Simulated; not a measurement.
# BaTe: what the settings do to the optical spectrum

Settings are changed, step by step, from a base run on BaTe. The cell comes from an older database entry, whose edges can differ from later determinations, mostly by under a per cent.

Main program and level: unnamed code; DFT, PBE, plane-wave PAW, default files, scalar-relativistic, independent-particle optical response without local fields.

This is a report of a sequence of runs, with most program output left out.

The database entry behind the starting cell differs from later determinations by our own check (about 2.5 % short), so it need not match the best structure at ambient conditions.

### 1. The starting structure

It takes space group Fm-3m (No. 225, cubic). The conventional cell has a = 6.820 Å, b = 6.820 Å, c = 6.820 Å, α = 90.00°, β = 90.00°, γ = 90.00°. Nearest to Ba lie 6 Te at 3.41 Å. Te has 6 Ba at 3.41 Å nearest. Farther neighbours and most contacts between anions are not listed.

### 2. Spectrum

With the density converged, the vertical transitions are summed over the zone.

Input file input.yaml:

```yaml
crystal:
  lattice:
    - [0.0, 3.41, 3.41]
    - [3.41, 0.0, 3.41]
    - [3.41, 3.41, 0.0]
  atoms:
    - { symbol: Ba, position: [0.0, 0.0, 0.0] }
    - { symbol: Te, position: [0.5, 0.5, 0.5] }
kpoints:
  mp_grid: { grid: [6, 6, 6] }
scf:
  occupations: { method: fixed }
hamiltonian:
  xc: pbe
  pseudopotentials: { kind: paw }
output:
  optics:
    e_range: [0, 22]
    de: 0.05
    sigma: 0.2
    nscf_kmesh: { grid: [10, 10, 10] }
    bands: { spectra_wanted_up_to: 22 }
```

On the command line:

```
$ dft run input.yaml --threads 4 --pin off --max-ram 8192MiB --backend cpu --events-out ev --progress --plain --runs-dir out
```

Wall time 8.5 s (4 threads of Intel Xeon Platinum 8488C (Sapphire Rapids), shared host); peak memory 0.99 GiB; 31 s of CPU time.

This step gave:

| Property | Result |
| --- | --- |
| electronic dielectric constant ε∞, mean over x, y and z (by symmetry where fewer were run) | 6.991 |
| absorption onset, first axis (α over 10⁴ cm⁻¹, or the direct gap if that lies higher) | 1.769 eV |
| main peak of Im epsilon, first axis | 5.159 eV |
| photocurrent from vertical transitions in a film 500 nm thick on a perfect mirror (two passes), AM1.5G, no front reflection, all carriers collected | 20.41 mA/cm² |
| least direct gap on the mesh | 1.769 eV |
| bands summed | 57 |
| spectra valid up to | 27.72 eV |
| program's estimate of the k-sum error in Im epsilon | 0.34 % |
| electrons in the f-sum | 21.39 |

The Im ε, any direction by photon energy; read off at these points:

```
photon energy (eV)  Im ε, any direction
              1.00                    0
              1.50               0.0361
              2.00                 2.45
              2.50                 3.70
              3.00                 4.51
              3.50                 4.90
              4.00                 6.91
              4.50                 7.99
              5.00                 9.21
              5.15                 9.36
              5.50                 8.68
              6.00                 8.31
              6.50                 6.87
              7.00                 4.96
              7.50                 2.70
              8.00                 1.85
              8.50                 1.95
              9.00                 1.53
              9.50                 1.17
             10.00                0.649
             10.50                0.425
             11.00                0.938
             11.25                 1.47
             11.50                0.998
             12.00                0.765
             12.50                 1.11
             13.00                0.854
             13.50                 1.08
             14.00                 1.05
             14.50                 1.25
             15.00                 1.19
             15.50                 1.26
             16.00                 1.52
             16.50                 1.88
             17.00                 2.48
             17.25                 2.59
             17.50                 2.59
             18.00                 2.02
             18.50                0.602
             19.00                0.462
             19.50                0.618
             20.00                0.780
             20.50                0.710
             21.00                0.533
             21.50                0.248
             22.00                0.183
```

### 3. Sum at the mesh points, 9×9×9

How good is the plain sum over mesh points?

Changes to input.yaml since step 2:

```diff
@@ -20,3 +20,4 @@
     sigma: 0.2
-    nscf_kmesh: { grid: [10, 10, 10] }
+    nscf_kmesh: { grid: [9, 9, 9] }
+    kdotp_interpolation: "off"
     bands: { spectra_wanted_up_to: 22 }
```

It took 2.8 s on 4 threads; peak memory 0.5 GiB; 9.4 s of CPU time.

This step gave:

| Property | Result |
| --- | --- |
| electronic dielectric constant ε∞, mean over x, y and z (by symmetry where fewer were run) | 7.006 |
| least direct gap on the mesh | 1.802 eV |
| spectra valid up to | 27.85 eV |
| electrons in the f-sum | 21.38 |

The sum runs over mesh points 0.18 Å⁻¹ apart with no interpolation, so peaks are partly noise of the mesh and static values carry its error.

The Im ε has structure finer than the step of the table below, so its rows give means over 1 eV, whole bins alone (the curve runs from 0 to 22 eV). Peaks (eV: height): base run 5.2: 9.36, 17.2: 2.59; sum at the mesh points, 9×9×9 4.5: 9.35, 5.0: 10.5, 6.0: 9.57, 17.1: 2.86.

The runs together. Table of Im ε by photon energy; means over each step:

```
photon energy (eV)  base run  sum at the mesh points, 9×9×9
                 1   0.00199                        0.00685
                 2      2.09                           2.16
                 3      4.35                           4.38
                 4      6.69                           6.69
                 5      8.88                           8.79
                 6      8.06                           8.14
                 7      4.97                           4.93
                 8      2.05                           2.05
                 9      1.60                           1.58
                10     0.705                          0.705
                11     0.903                          0.903
                12     0.877                          0.887
                13     0.954                          0.954
                14      1.14                           1.12
                15      1.20                           1.23
                16      1.54                           1.54
                17      2.37                           2.35
                18      1.83                           1.83
                19     0.500                          0.488
                20     0.744                          0.751
                21     0.515                          0.515
```

ε∞ goes from 6.99 to 7.01 and the least direct gap goes from 1.77 to 1.80 eV, in 33 % of the base run's time.

### 4. Norm-conserving files

Against step 2, at the same geometry, the potentials and the cutoff change.

Another family of potentials for the same physics.

This step: DFT, PBE, plane waves, norm-conserving files, scalar-relativistic, independent-particle optical response without local fields.

input.yaml, the sections that differ from step 3:

```yaml
hamiltonian:
  xc: pbe
  pseudopotentials: { kind: nc }
output:
  optics:
    e_range: [0, 22]
    de: 0.05
    sigma: 0.2
    nscf_kmesh: { grid: [10, 10, 10] }
    bands: { spectra_wanted_up_to: 22 }
# crystal, kpoints, scf: as in step 3
```

The cutoff isn't typed and follows the default for these files.

It took 24 s on 4 threads; peak memory 1.4 GiB.

This step gave:

```
electronic dielectric constant ε∞, mean over x, y and z (by symmetry where fewer were run)                                                          : 7.010
absorption onset, first axis (α over 10⁴ cm⁻¹, or the direct gap if that lies higher)                                                               : 1.768 eV
main peak of Im epsilon, first axis                                                                                                                 : 5.163 eV
photocurrent from vertical transitions in a film 500 nm thick on a perfect mirror (two passes), AM1.5G, no front reflection, all carriers collected : 20.43 mA/cm²
least direct gap on the mesh                                                                                                                        : 1.768 eV
bands summed                                                                                                                                        : 59
spectra valid up to                                                                                                                                 : 28.40 eV
program's estimate of the k-sum error in Im epsilon                                                                                                 : 0.36 %
electrons in the f-sum                                                                                                                              : 21.99
```

The runs together. The Im ε by photon energy; read off at these points:

```
photon energy (eV)  base run  norm-conserving files
              1.00         0                      0
              1.50    0.0361                 0.0367
              2.00      2.45                   2.45
              2.50      3.70                   3.69
              3.00      4.51                   4.50
              3.50      4.90                   4.90
              4.00      6.91                   6.91
              4.50      7.99                   7.99
              5.00      9.21                   9.22
              5.15      9.36                   9.37
              5.50      8.68                   8.70
              6.00      8.31                   8.34
              6.50      6.87                   6.91
              7.00      4.96                   4.98
              7.50      2.70                   2.73
              8.00      1.85                   1.86
              8.50      1.95                   1.97
              9.00      1.53                   1.53
              9.50      1.17                   1.15
             10.00     0.649                  0.627
             10.50     0.425                  0.419
             11.00     0.938                  0.997
             11.25      1.47                   1.45
             11.50     0.998                  0.958
             12.00     0.765                  0.770
             12.50      1.11                   1.12
             13.00     0.854                  0.857
             13.50      1.08                   1.08
             14.00      1.05                   1.07
             14.50      1.25                   1.27
             15.00      1.19                   1.21
             15.50      1.26                   1.28
             16.00      1.52                   1.55
             16.50      1.88                   1.93
             17.00      2.48                   2.55
             17.25      2.59                   2.66
             17.50      2.59                   2.67
             18.00      2.02                   2.11
             18.50     0.602                  0.627
             19.00     0.462                  0.474
             19.50     0.618                  0.642
             20.00     0.780                  0.815
             20.50     0.710                  0.744
             21.00     0.533                  0.546
             21.50     0.248                  0.248
             22.00     0.183                  0.191
```

ε∞ goes from 6.99 to 7.01, the least direct gap stays at 1.77 eV, the onset stays at 1.77 eV and the main peak stays at 5.16 eV, at 2.9 times the base run's time.

### 5. Cost and result

Times are for 4 threads of Intel Xeon Platinum 8488C (Sapphire Rapids), shared host. The series side by side:

```
no.                                              run  least direct gap on the mesh (eV)  electronic dielectric constant ε∞, mean over x, y and z (by symmetry where fewer were run)   time  memory (GiB)
  1                                         spectrum                              1.769                                                                                       6.991  8.5 s          0.99
  2  sum at the mesh points, 9×9×9 (k not converged)                              1.802                                                                                       7.006  2.8 s          0.50
  3                            norm-conserving files                              1.768                                                                                       7.010   24 s           1.4
```

### 6. Summary of results

```json
{"electronic dielectric constant ε∞, mean over x, y and z (by symmetry where fewer were run) (independent particles)": "6.99", "absorption onset, first axis (α over 10⁴ cm⁻¹, or the direct gap if that lies higher)": "1.77 eV", "main peak of Im epsilon, first axis": "5.16 eV", "photocurrent from vertical transitions in a film 500 nm thick on a perfect mirror (two passes), AM1.5G, no front reflection, all carriers collected": "20.4 mA/cm²"}
```

**Reading.** ε∞ changes by under 1 % in “norm-conserving files” and “sum at the mesh points, 9×9×9”. Lines 0.2 eV wide carry a tail of absorption under the direct gap, past the threshold already at 1.66 eV. Across the runs of step 5 the least direct gap on the mesh runs from 1.768 eV (norm-conserving files) to 1.802 eV (sum at the mesh points, 9×9×9 (k not converged)), while the wall time spans a factor of 8.6. Excitons and phonon-assisted transitions are missing, and so are local fields; PBE gaps are as a rule too small, which pulls the onset down and ε∞ up. In the base run ε includes the program's bounded estimate of what the bands above those summed add. Spin-orbit coupling is left out although heavy atoms are present.

[Logs are printed without paths, hosts, clocks, repeated set-up lines and the standing remarks that a program may print on its own settings, such as how far it seeks lower states.]

[Hosts, paths, dates, database ids (printed as entryN), source tags and the programs' standing remarks are cut or masked in the printed files.]
